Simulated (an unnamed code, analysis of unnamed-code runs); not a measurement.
# A hop of Cs in CsBr (Pm-3m), charge −1, part 2 of 3

Wanted: path and barrier of a jump of Cs in CsBr (Pm-3m) at charge −1. The case: V_Cs hop (4.4 Å), in a cell of 32 host atoms with 1 Cs taken out.

unnamed code; plane-wave PAW DFT, PBE; nudged elastic band between two relaxed defect structures at fixed charge in a uniform background.

So far: Starting point; Relaxation of the start point, charge −1; Relaxation of the end point, charge −1.

### Step 4. Nudged elastic band, charge −1

5 movable images are laid between the ends on a pair-potential path, which keeps atoms from colliding in the first guess. Each image feels the true force across the path and a spring force along it. The highest image is set to climb to the top of the path.

This step: plane-wave PAW DFT, PBE; nudged elastic band between two relaxed defect structures at fixed charge in a uniform background.

Contents of qm1.neb/input.yaml:

```yaml
crystal:
  lattice:
    - [0.0, 8.77293624, 8.77293624]
    - [8.77293624, 0.0, 8.77293624]
    - [8.77293624, 8.77293624, 0.0]
  atoms:
    - { symbol: Cs, position: [1.555e-05, 8.968e-05, 0.00029734] }
    - { symbol: Cs, position: [0.25007363, 0.24984271, 0.25028187] }
    - { symbol: Br, position: [0.12450795, 0.12470417, 0.12452516] }
    - { symbol: Br, position: [0.37052566, 0.37077501, 0.37156966] }
    - { symbol: Cs, position: [0.00014724, -0.00012414, 0.50019202] }
    - { symbol: Cs, position: [0.26394454, 0.26360757, 0.73666009] }
    - { symbol: Br, position: [0.12437189, 0.12434491, 0.62670129] }
    - { symbol: Br, position: [0.37104936, 0.3709035, 0.88762585] }
    - { symbol: Cs, position: [0.00013073, 0.49992408, 0.00025337] }
    - { symbol: Cs, position: [0.26345952, 0.73592967, 0.26431285] }
    - { symbol: Br, position: [0.12440755, 0.62645127, 0.12499427] }
    - { symbol: Br, position: [0.37084537, 0.88697492, 0.37122562] }
    - { symbol: Cs, position: [-0.00016061, 0.50002236, 0.50055394] }
    - { symbol: Cs, position: [0.2640767, 0.73610595, 0.73636238] }
    - { symbol: Br, position: [0.11254225, 0.62915505, 0.62965675] }
    - { symbol: Br, position: [0.37316609, 0.8755635, 0.87583087] }
    - { symbol: Cs, position: [0.50003745, -0.00021077, 0.00052151] }
    - { symbol: Cs, position: [0.73561105, 0.26396794, 0.2643735] }
    - { symbol: Br, position: [0.62639417, 0.12447564, 0.12536496] }
    - { symbol: Br, position: [0.88730092, 0.37085132, 0.37097593] }
    - { symbol: Cs, position: [0.49975744, -6.509e-05, 0.50035828] }
    - { symbol: Cs, position: [0.73643442, 0.2638425, 0.73618875] }
    - { symbol: Br, position: [0.62919654, 0.11252825, 0.62942897] }
    - { symbol: Br, position: [0.87544032, 0.37351958, 0.8755264] }
    - { symbol: Cs, position: [0.49996995, 0.50013085, 0.00024322] }
    - { symbol: Cs, position: [0.73651803, 0.73605647, 0.26406819] }
    - { symbol: Br, position: [0.6289029, 0.62916766, 0.11301536] }
    - { symbol: Br, position: [0.87583269, 0.87519111, 0.37379328] }
    - { symbol: Cs, position: [0.74992677, 0.75015067, 0.7504318] }
    - { symbol: Br, position: [0.62900671, 0.62930406, 0.62953806] }
    - { symbol: Br, position: [0.87513137, 0.87588832, 0.87609274] }
total_charge: -1
basis:
  ecutwfc: 420
  xc_grid: 2
hamiltonian:
  xc: pbe
kpoints:
  mp_grid: { grid: [1, 1, 1], shift: [0.25, 0.25, 0.25] }
scf:
  occupations: { method: fixed }
  max_iter: 60
output:
  forces: true
neb:
  images: 5
  f_tol: 0.05
  climbing: true
  initial_path: idpp
  max_iterations: 45
  order_check: false
  final_atoms:
    - { symbol: Cs, position: [-0.0144195, 0.0151776, 0.01424081] }
    - { symbol: Cs, position: [0.25066045, 0.25015711, 0.24913517] }
[... 1 atom line left out ...]
    - { symbol: Br, position: [0.36413913, 0.37878503, 0.37827451] }
[... 1 atom line left out ...]
    - { symbol: Cs, position: [0.25061837, 0.24980166, 0.74933237] }
[... 2 atom lines left out ...]
    - { symbol: Cs, position: [-0.01420371, 0.48496327, 0.01402373] }
    - { symbol: Cs, position: [0.25030389, 0.74989711, 0.24931307] }
[... 7 atom lines left out ...]
    - { symbol: Cs, position: [0.51515365, 0.48520943, 0.48426963] }
[... 1 atom line left out ...]
    - { symbol: Br, position: [0.8792204, 0.37895331, 0.3779186] }
    - { symbol: Cs, position: [0.51526864, 0.01492631, 0.48439153] }
    - { symbol: Cs, position: [0.75057613, 0.25009737, 0.74902406] }
    - { symbol: Br, position: [0.62178417, 0.12110351, 0.63560544] }
[... 1 atom line left out ...]
    - { symbol: Cs, position: [0.51566902, 0.48520591, 0.01394454] }
    - { symbol: Cs, position: [0.75074321, 0.74984748, 0.24930349] }
    - { symbol: Br, position: [0.62163583, 0.63634437, 0.12039719] }
[... 3 atom lines left out ...]
    - { symbol: Br, position: [0.87638891, 0.87495918, 0.87399919] }
```

Started as:

```
dft run input.yaml --threads 4 --pin off --max-ram 7536MiB --backend cpu --events-out ev --progress --plain --runs-dir out
```

Numbers of over 12 decimals in the logs are rounded to 6 here.

Log:

```text
[...]
Warning: neb: disabling space-group detection — the band's intermediate images generally break the endpoint symmetry, so the full k-mesh is solved, and no spatial operation symmetrises the density, except that a semilocal band can use its path's symmetry [...]
[...]
parallel-image band execution: 3 concurrent image workers
NEB image 0
Crystal: 31 atoms, lattice volume = 1350.408 Å³
Basis set: ecut = 420 eV, 26469 PW (Γ), exchange–correlation on 180×180×180 points (8 copies of the dense FFT grid, shifted against one another)
Bands: 155, of which v1, the nominal top of the filled ones, is band 124 counted from 1 (123 counted from 0)
Symmetry: 1 space group operations
k-points: 1
[...]
SCF iter   1: F=—  HF=-129642.597839 eV  |F-HF|=—  |Δ(HF+E_count)|=         —  Δρ=1.58e-3  dr2=7.35e-2  ethr=1.77e-3  ⟨swp⟩=11.0  Hψ=555  notcnv=0  defer=29
[...]
SCF iter   7: F=-129642.566598 eV  HF=-129642.566598 eV  |F-HF|=1.68e-8  |Δ(HF+E_count)|=   7.19e-8  Δρ=6.53e-7  dr2=1.35e-8  ethr=4.03e-11  ⟨swp⟩=4.0  Hψ=531  notcnv=0
SCF 1 converged in 7 iterations: F = -129642.566598 eV  dr2 = 1.35e-8
[...]
NSCF: frozen V_eff on 1 k-points
NEB image 6
SCF iter   1: F=—  HF=-129642.598820 eV  |F-HF|=—  |Δ(HF+E_count)|=         —  Δρ=1.54e-3  dr2=7.45e-2  ethr=1.77e-3  ⟨swp⟩=8.0  Hψ=475  notcnv=0  defer=30
[...]
SCF iter   7: F=-129642.567195 eV  HF=-129642.567195 eV  |F-HF|=2.95e-8  |Δ(HF+E_count)|=   1.33e-7  Δρ=1.17e-6  dr2=3.22e-8  ethr=4.03e-11  ⟨swp⟩=3.0  Hψ=645  notcnv=0
SCF 2 converged in 7 iterations: F = -129642.567195 eV  dr2 = 3.22e-8
[...]
NEB end point (image 0): max|allowed force component| = 1.381e-2 eV/Å (the criterion of neb.relax_end_points is 1.000e-2)
NEB end point (image 6): max|allowed force component| = 6.809e-3 eV/Å (the criterion of neb.relax_end_points is 1.000e-2)
NEB image 1
SCF iter   1: F=—  HF=-129642.467650 eV  |F-HF|=—  |Δ(HF+E_count)|=         —  Δρ=1.54e-3  dr2=7.59e-2  ethr=1.77e-3  ⟨swp⟩=9.0  Hψ=475  notcnv=0  defer=30
[...]
SCF iter   7: F=-129642.439363 eV  HF=-129642.439363 eV  |F-HF|=2.70e-8  |Δ(HF+E_count)|=   5.75e-9  Δρ=1.44e-6  dr2=4.57e-8  ethr=4.03e-11  ⟨swp⟩=3.0  Hψ=645  notcnv=0
SCF 3 converged in 7 iterations: F = -129642.439363 eV  dr2 = 4.57e-8
NEB image 2
SCF iter   1: F=—  HF=-129642.122750 eV  |F-HF|=—  |Δ(HF+E_count)|=         —  Δρ=1.54e-3  dr2=7.77e-2  ethr=1.77e-3  ⟨swp⟩=9.0  Hψ=475  notcnv=0  defer=30
[...]
SCF iter   8: F=-129642.096226 eV  HF=-129642.096226 eV  |F-HF|=9.31e-10  |Δ(HF+E_count)|=  9.31e-10  Δρ=3.77e-7  dr2=4.14e-9  ethr=4.03e-11  ⟨swp⟩=4.0  Hψ=516  notcnv=0
SCF 4 converged in 8 iterations: F = -129642.096226 eV  dr2 = 4.14e-9
NEB image 3
SCF iter   1: F=—  HF=-129641.911213 eV  |F-HF|=—  |Δ(HF+E_count)|=         —  Δρ=1.57e-3  dr2=7.38e-2  ethr=1.77e-3  ⟨swp⟩=13.0  Hψ=526  notcnv=0  defer=30
[...]
SCF iter   7: F=-129641.873091 eV  HF=-129641.873091 eV  |F-HF|=3.55e-9  |Δ(HF+E_count)|=   2.75e-7  Δρ=1.22e-6  dr2=3.26e-8  ethr=4.03e-11  ⟨swp⟩=5.0  Hψ=532  notcnv=0
SCF 5 converged in 7 iterations: F = -129641.873091 eV  dr2 = 3.26e-8
NEB image 4
SCF iter   1: F=—  HF=-129642.111160 eV  |F-HF|=—  |Δ(HF+E_count)|=         —  Δρ=1.54e-3  dr2=7.76e-2  ethr=1.77e-3  ⟨swp⟩=9.0  Hψ=475  notcnv=0  defer=30
[...]
SCF iter   8: F=-129642.085425 eV  HF=-129642.085425 eV  |F-HF|=7.28e-11  |Δ(HF+E_count)|=  4.51e-10  Δρ=2.95e-7  dr2=2.98e-9  ethr=4.03e-11  ⟨swp⟩=4.0  Hψ=516  notcnv=0
SCF 6 converged in 8 iterations: F = -129642.085425 eV  dr2 = 2.98e-9
NEB image 5
SCF iter   1: F=—  HF=-129642.457686 eV  |F-HF|=—  |Δ(HF+E_count)|=         —  Δρ=1.53e-3  dr2=7.59e-2  ethr=1.77e-3  ⟨swp⟩=9.0  Hψ=475  notcnv=0  defer=30
[...]
SCF iter   7: F=-129642.431916 eV  HF=-129642.431916 eV  |F-HF|=2.06e-8  |Δ(HF+E_count)|=   4.53e-8  Δρ=1.31e-6  dr2=3.82e-8  ethr=4.03e-11  ⟨swp⟩=3.0  Hψ=645  notcnv=0
SCF 7 converged in 7 iterations: F = -129642.431916 eV  dr2 = 3.82e-8
NEB iter   1: max|band force component| = 9.546e-1 eV/Å  barrier→ = 0.6935 eV  barrier← = 0.6941 eV  Δτ_max = 0.1736 Å  (51 SCF iters)
NEB image 1
[...]
SCF iter   6: F=-129642.477213 eV  HF=-129642.477213 eV  |F-HF|=7.23e-9  |Δ(HF+E_count)|=   2.39e-7  Δρ=7.65e-7  dr2=1.26e-8  ethr=4.03e-11  ⟨swp⟩=4.0  Hψ=531  notcnv=0
SCF 8 converged in 6 iterations: F = -129642.477213 eV  dr2 = 1.26e-8
NEB image 2
[...]
SCF iter   6: F=-129642.305565 eV  HF=-129642.305565 eV  |F-HF|=3.16e-8  |Δ(HF+E_count)|=   5.55e-7  Δρ=1.41e-6  dr2=4.56e-8  ethr=4.03e-11  ⟨swp⟩=5.0  Hψ=618  notcnv=0
SCF 9 converged in 6 iterations: F = -129642.305565 eV  dr2 = 4.56e-8
NEB image 3
[...]
SCF iter   6: F=-129642.209338 eV  HF=-129642.209338 eV  |F-HF|=5.57e-8  |Δ(HF+E_count)|=   8.63e-7  Δρ=1.99e-6  dr2=8.55e-8  ethr=4.03e-11  ⟨swp⟩=3.0  Hψ=661  notcnv=0
SCF 10 converged in 6 iterations: F = -129642.209338 eV  dr2 = 8.55e-8
NEB image 4
[...]
SCF iter   6: F=-129642.302812 eV  HF=-129642.302812 eV  |F-HF|=4.59e-8  |Δ(HF+E_count)|=   7.97e-7  Δρ=1.65e-6  dr2=5.94e-8  ethr=4.03e-11  ⟨swp⟩=3.0  Hψ=645  notcnv=0
SCF 11 converged in 6 iterations: F = -129642.302812 eV  dr2 = 5.94e-8
NEB image 5
[...]
SCF iter   6: F=-129642.474087 eV  HF=-129642.474087 eV  |F-HF|=6.97e-9  |Δ(HF+E_count)|=   2.55e-7  Δρ=8.46e-7  dr2=1.57e-8  ethr=4.03e-11  ⟨swp⟩=4.0  Hψ=531  notcnv=0
SCF 12 converged in 6 iterations: F = -129642.474087 eV  dr2 = 1.57e-8
NEB iter   2: max|band force component| = 1.074e-1 eV/Å  barrier→ = 0.3573 eV  barrier← = 0.3579 eV  CI = image 3  Δτ_max = 0.0354 Å  (30 SCF iters)
NEB image 1
[...]
SCF iter   6: F=-129642.485666 eV  HF=-129642.485666 eV  |F-HF|=4.18e-9  |Δ(HF+E_count)|=   8.71e-8  Δρ=4.40e-7  dr2=3.84e-9  ethr=4.03e-11  ⟨swp⟩=4.0  Hψ=516  notcnv=0
SCF 13 converged in 6 iterations: F = -129642.485666 eV  dr2 = 3.84e-9
NEB image 2
[...]
SCF iter   6: F=-129642.317539 eV  HF=-129642.317539 eV  |F-HF|=3.70e-9  |Δ(HF+E_count)|=   1.25e-7  Δρ=5.71e-7  dr2=8.05e-9  ethr=4.03e-11  ⟨swp⟩=4.0  Hψ=516  notcnv=0
SCF 14 converged in 6 iterations: F = -129642.317539 eV  dr2 = 8.05e-9
NEB image 3
[...]
SCF iter   6: F=-129642.226065 eV  HF=-129642.226065 eV  |F-HF|=6.82e-9  |Δ(HF+E_count)|=   1.70e-7  Δρ=5.27e-7  dr2=5.95e-9  ethr=4.03e-11  ⟨swp⟩=4.0  Hψ=531  notcnv=0
SCF 15 converged in 6 iterations: F = -129642.226065 eV  dr2 = 5.95e-9
NEB image 4
[...]
SCF iter   6: F=-129642.316824 eV  HF=-129642.316824 eV  |F-HF|=4.70e-9  |Δ(HF+E_count)|=   1.31e-7  Δρ=4.87e-7  dr2=5.09e-9  ethr=4.03e-11  ⟨swp⟩=4.0  Hψ=528  notcnv=0
SCF 16 converged in 6 iterations: F = -129642.316824 eV  dr2 = 5.09e-9
NEB image 5
[...]
SCF iter   6: F=-129642.484399 eV  HF=-129642.484399 eV  |F-HF|=2.91e-9  |Δ(HF+E_count)|=   9.22e-8  Δρ=4.70e-7  dr2=4.87e-9  ethr=4.03e-11  ⟨swp⟩=4.0  Hψ=516  notcnv=0
SCF 17 converged in 6 iterations: F = -129642.484399 eV  dr2 = 4.87e-9
NEB iter   3: max|band force component| = 4.802e-2 eV/Å  barrier→ = 0.3405 eV  barrier← = 0.3411 eV  CI = image 3  Δτ_max = 0.0294 Å  (30 SCF iters)
NEB image 3
[...]
SCF iter   5: F=-129642.231163 eV  HF=-129642.231163 eV  |F-HF|=1.01e-7  |Δ(HF+E_count)|=   7.94e-7  Δρ=2.16e-6  dr2=8.56e-8  ethr=4.03e-11  ⟨swp⟩=5.0  Hψ=640  notcnv=0
SCF 18 converged in 5 iterations: F = -129642.231163 eV  dr2 = 8.56e-8
NEB image 1
[...]
NEB image 2
[...]
NEB image 4
[...]
NEB image 5
[...]
NEB image 3
[...]
the band table was solved once a step of the walk had ended and its energy, with any forces and stress, was formed, with the checks that follow a solve (944 applications of the Hamiltonian). They found nothing against the state; [...]
NEB iter   4: max|band force component| = 4.207e-2 eV/Å  barrier→ = 0.3354 eV  barrier← = 0.3360 eV  CI = image 3  Δτ_max = 0.0000 Å  (5 SCF iters)
SCF converged after 5 iterations
Free energy (F): -129642.231163 eV
[...]
Internal energy: -129642.231163 eV  (E = F + TS)
E sigma→0 (E₀):  -129642.231163 eV
Fermi energy:    2.246862 eV
[...]
--- Forces (eV/Å), atoms counted from 1 ---
  atom   1  Cs     0.00018096    -0.00115398    -0.00093145
  atom   2  Cs    -0.00189598     0.00089869     0.00030424
  [... 1 atom left out ...]
  atom   4  Br    -0.00020101    -0.00238413    -0.00259952
  [... 1 atom left out ...]
  atom   6  Cs    -0.00105384     0.00024636    -0.00782575
  [... 3 atoms left out ...]
  atom  10  Cs     0.00021459    -0.00933648     0.00058004
  [... 7 atoms left out ...]
  atom  18  Cs     0.00042380     0.00820508     0.00396619
  [... 1 atom left out ...]
  atom  20  Br     0.00026101    -0.00553873    -0.00747082
  [... 1 atom left out ...]
  atom  22  Cs    -0.00547720     0.00263577     0.00062087
  atom  23  Br     0.00024930    -0.00015411     0.00514337
  [... 1 atom left out ...]
  atom  25  Cs     0.00051651    -0.01024436    -0.00001232
  atom  26  Cs    -0.00397166     0.00113594     0.00350675
  atom  27  Br     0.00063577     0.00232053     0.00209905
  [... 4 atoms left out ...]
  max |Σ_I F_I| component: 2.17e-5 eV/Å
--- Band table (eV) ---
[...]
this run last wrote the band of iteration 4 to <dir>; this run last wrote the band within `neb.f_tol` of iteration 3 to <dir>
--- NEB band (7 images, 4 band iterations, 116 SCF iterations) ---
  forward barrier  = 0.335434 eV
  backward barrier = 0.336032 eV
  climbing image's point = of an order that was not read
  energies are F+E_penalty+E_count in eV, relative to image 0
  image     s (Å)  Δ vs image 0  max|band force component| (eV/Å)
      0    0.0000      0.000000                                 —
      1    0.6714      0.080932                          2.443e-2
      2    1.3427      0.249058                          4.119e-2
  *   3    2.0234      0.335434                          1.026e-2
      4    2.7011      0.249773                          4.207e-2
      5    3.3698      0.082198                          2.432e-2
      6    4.0387     -0.000598                                 —
  climbing-image geometry (image 3):
  cell:  # Å, volume = 1350.4077 Å³
    - [0.0, 8.77293624, 8.77293624]
    - [8.77293624, 0.0, 8.77293624]
    - [8.77293624, 8.77293624, 0.0]
  atoms:
    - { symbol: Cs, position: [-0.009417, 0.009843, 0.009754] }
    - { symbol: Cs, position: [0.253459, 0.246711, 0.246271] }
    - { symbol: Br, position: [0.130333, 0.123748, 0.123476] }
    - { symbol: Br, position: [0.352362, 0.374973, 0.374791] }
    - { symbol: Cs, position: [-0.000944, 0.001157, 0.494443] }
    - { symbol: Cs, position: [0.251791, 0.255601, 0.748033] }
    - { symbol: Br, position: [0.125192, 0.122381, 0.627390] }
    - { symbol: Br, position: [0.373981, 0.372205, 0.880021] }
    - { symbol: Cs, position: [-0.001181, 0.494631, 0.001038] }
    - { symbol: Cs, position: [0.251892, 0.748035, 0.255521] }
    - { symbol: Br, position: [0.125260, 0.627666, 0.122205] }
    - { symbol: Br, position: [0.373844, 0.880345, 0.372048] }
    - { symbol: Cs, position: [-0.003114, 0.503506, 0.503222] }
    - { symbol: Cs, position: [0.260310, 0.740190, 0.740172] }
    - { symbol: Br, position: [0.119373, 0.626731, 0.626592] }
    - { symbol: Br, position: [0.372360, 0.875042, 0.874900] }
    - { symbol: Cs, position: [0.496772, 0.002850, 0.002762] }
    - { symbol: Cs, position: [0.625363, 0.374998, 0.374867] }
    - { symbol: Br, position: [0.622564, 0.123338, 0.123222] }
    - { symbol: Br, position: [0.898647, 0.375224, 0.374718] }
    - { symbol: Cs, position: [0.505768, 0.001796, 0.494018] }
    - { symbol: Cs, position: [0.744829, 0.255212, 0.748661] }
    - { symbol: Br, position: [0.624874, 0.101910, 0.647852] }
    - { symbol: Br, position: [0.876639, 0.377643, 0.869448] }
    - { symbol: Cs, position: [0.506010, 0.494171, 0.001679] }
    - { symbol: Cs, position: [0.744822, 0.748802, 0.254995] }
    - { symbol: Br, position: [0.624950, 0.647839, 0.101845] }
    - { symbol: Br, position: [0.876581, 0.869797, 0.377518] }
    - { symbol: Cs, position: [0.752972, 0.747159, 0.746918] }
    - { symbol: Br, position: [0.628017, 0.626381, 0.626214] }
    - { symbol: Br, position: [0.877577, 0.875163, 0.874965] }
```

Run time: 3.6 min. Hardware: 4 threads of Arm Neoverse V2, shared host; peak memory 4.2 GiB; 10 min of CPU time.

The path, image by image:

```csv
image,path (Å),energy (eV),"Cs18: x, y, z (Å)"
0,0.000,0.0000,"4.635, 8.773, 8.769"
1,0.671,0.0809,"5.264, 8.798, 8.786"
2,1.343,0.2491,"5.909, 8.798, 8.788"
3,2.023,0.3354,"6.579, 8.775, 8.776"
4,2.701,0.2498,"7.243, 8.796, 8.790"
5,3.370,0.0822,"7.886, 8.795, 8.791"
6,4.039,-0.0006,"8.505, 8.768, 8.776"
```

This step gave:

- free energy: -129642.2312 eV
- barrier forward: 0.3354 eV
- barrier backward: 0.3360 eV
- end less start: -5.98e-4 eV
- hop length: 3.870 Å

Track of the atom that was set to move:

```csv
image,x (Å),y (Å),z (Å),nearest neighbour,distance (Å)
0,4.635,8.773,8.769,Br,3.712
1,5.264,8.798,8.786,Br,3.5
2,5.909,8.798,8.788,Br,3.395
3,6.579,8.775,8.776,Br,3.386
4,7.243,8.796,8.79,Br,3.394
5,7.886,8.795,8.791,Br,3.498
6,8.505,8.768,8.776,Br,3.696
```

The band met its tolerance of 0.05 eV/Å after 4 iterations, with image 3 on top (the start counts as 0). Cs18, which moves farthest between the ends, has 8 Br at 3.71 to 3.95 Å nearest at the start and 4 Br at 3.39 Å at the top.

### Step 5. Single point at the start point, HSE06

A whole band with exact exchange would cost too much, so three single points on the path found stand in. The start is shown; top and end are run alike.

This step: plane-wave PAW DFT, HSE06; single point of a defect supercell on a structure of the PBE path.

Contents of qm1.start.hse06/input.yaml:

```yaml
crystal:
  lattice:
    - [0.0, 8.77293624, 8.77293624]
    - [8.77293624, 0.0, 8.77293624]
    - [8.77293624, 8.77293624, 0.0]
  atoms:
    - { symbol: Cs, position: [1.555e-05, 8.968e-05, 0.00029734] }
    - { symbol: Cs, position: [0.25007363, 0.24984271, 0.25028187] }
[... 1 atom line left out ...]
    - { symbol: Br, position: [0.37052566, 0.37077501, 0.37156966] }
[... 1 atom line left out ...]
    - { symbol: Cs, position: [0.26394454, 0.26360757, 0.73666009] }
[... 2 atom lines left out ...]
    - { symbol: Cs, position: [0.00013073, 0.49992408, 0.00025337] }
    - { symbol: Cs, position: [0.26345952, 0.73592967, 0.26431285] }
[... 7 atom lines left out ...]
    - { symbol: Cs, position: [0.73561105, 0.26396794, 0.2643735] }
[... 1 atom line left out ...]
    - { symbol: Br, position: [0.88730092, 0.37085132, 0.37097593] }
    - { symbol: Cs, position: [0.49975744, -6.509e-05, 0.50035828] }
    - { symbol: Cs, position: [0.73643442, 0.2638425, 0.73618875] }
    - { symbol: Br, position: [0.62919654, 0.11252825, 0.62942897] }
[... 1 atom line left out ...]
    - { symbol: Cs, position: [0.49996995, 0.50013085, 0.00024322] }
    - { symbol: Cs, position: [0.73651803, 0.73605647, 0.26406819] }
    - { symbol: Br, position: [0.6289029, 0.62916766, 0.11301536] }
[... 3 atom lines left out ...]
    - { symbol: Br, position: [0.87513137, 0.87588832, 0.87609274] }
total_charge: -1
basis:
  ecutwfc: 420
  xc_grid: 2
hamiltonian:
  xc: hse06
kpoints:
  mp_grid: { grid: [1, 1, 1], shift: [0.25, 0.25, 0.25] }
scf:
  occupations: { method: fixed }
  max_iter: 60
output:
  forces: true
  eigenvalues: true
checkpoint:
  write: "../qm1.start.hse06.run"
  compress: false
  write_wavefunctions: false
  write_every: 100000
```

Log:

```text
[...]
Warning: kpoints.mp_grid.shift: disabling space-group detection — at a shift other than 0 and half a step a hybrid functional's run that is held to the crystal's symmetry can end above its lowest state, and by default nothing tells of it, so the full k-mesh [...]
[...]
davidson cushion auto → on  (no smearing: the cushion is to keep the highest requested band from converging to the state above it; pin scf.eigensolver.cushion to override)
Crystal: 31 atoms, lattice volume = 1350.408 Å³
Basis set: ecut = 420 eV, 26469 PW (Γ), exchange–correlation on 180×180×180 points (8 copies of the dense FFT grid, shifted against one another)
Bands: 155, of which v1, the nominal top of the filled ones, is band 124 counted from 1 (123 counted from 0)
Symmetry: 1 space group operations
k-points: 1
[...]
SCF iter   1: F=—  HF=-129642.527097 eV  |F-HF|=—  |Δ(HF+E_count)|=         —  Δρ=2.36e-3  dr2=1.32e-1  ethr=1.77e-3  ⟨swp⟩=17.0  Hψ=933  notcnv=0
[...]
Internal energy: -129749.191920 eV  (E = F + TS)
E sigma→0 (E₀):  -129749.191920 eV
Fermi energy:    1.354524 eV
[...]
--- Forces (eV/Å), atoms counted from 1 ---
  atom   1  Cs     0.00041609    -0.00082073    -0.00099693
  atom   2  Cs    -0.00000547    -0.00204671    -0.00168548
  [... 1 atom left out ...]
  atom   4  Br    -0.00565370    -0.00545413    -0.00328713
  [... 1 atom left out ...]
  atom   6  Cs     0.00109079    -0.00093714     0.01182231
  [... 3 atoms left out ...]
  atom  10  Cs     0.00057329     0.01198696     0.00298299
  [... 7 atoms left out ...]
  atom  18  Cs     0.00991406     0.00191833     0.00223504
  [... 1 atom left out ...]
  atom  20  Br    -0.00292473     0.00577385     0.00445039
  [... 1 atom left out ...]
  atom  22  Cs     0.00130992    -0.01148777    -0.00251074
  atom  23  Br    -0.00349409     0.00351446    -0.00481191
  [... 1 atom left out ...]
  atom  25  Cs    -0.00043191     0.00078191    -0.00154713
  atom  26  Cs     0.00106704    -0.00192535    -0.01261777
  atom  27  Br    -0.00551619    -0.00312153     0.00497492
  [... 4 atoms left out ...]
  max |Σ_I F_I| component: 1.22e-5 eV/Å
--- Band table (eV) ---
[...]
[key lines of the parts left out:]
Free energy (F): -129749.191920 eV
```

Wall time 2.1 min (4 threads); peak memory 2.6 GiB.

Read from the output:

| Item | Value |
| --- | --- |
| free energy | -129749.1919 eV |

(Continued in part 3 of 3.)

[Logs are printed without paths, hosts, clocks, repeated set-up lines and the standing remarks that a program may print on its own settings, such as how far it seeks lower states.]

[Hosts, paths, dates, database ids (printed as entryN), source tags and the programs' standing remarks are cut or masked in the printed files.]
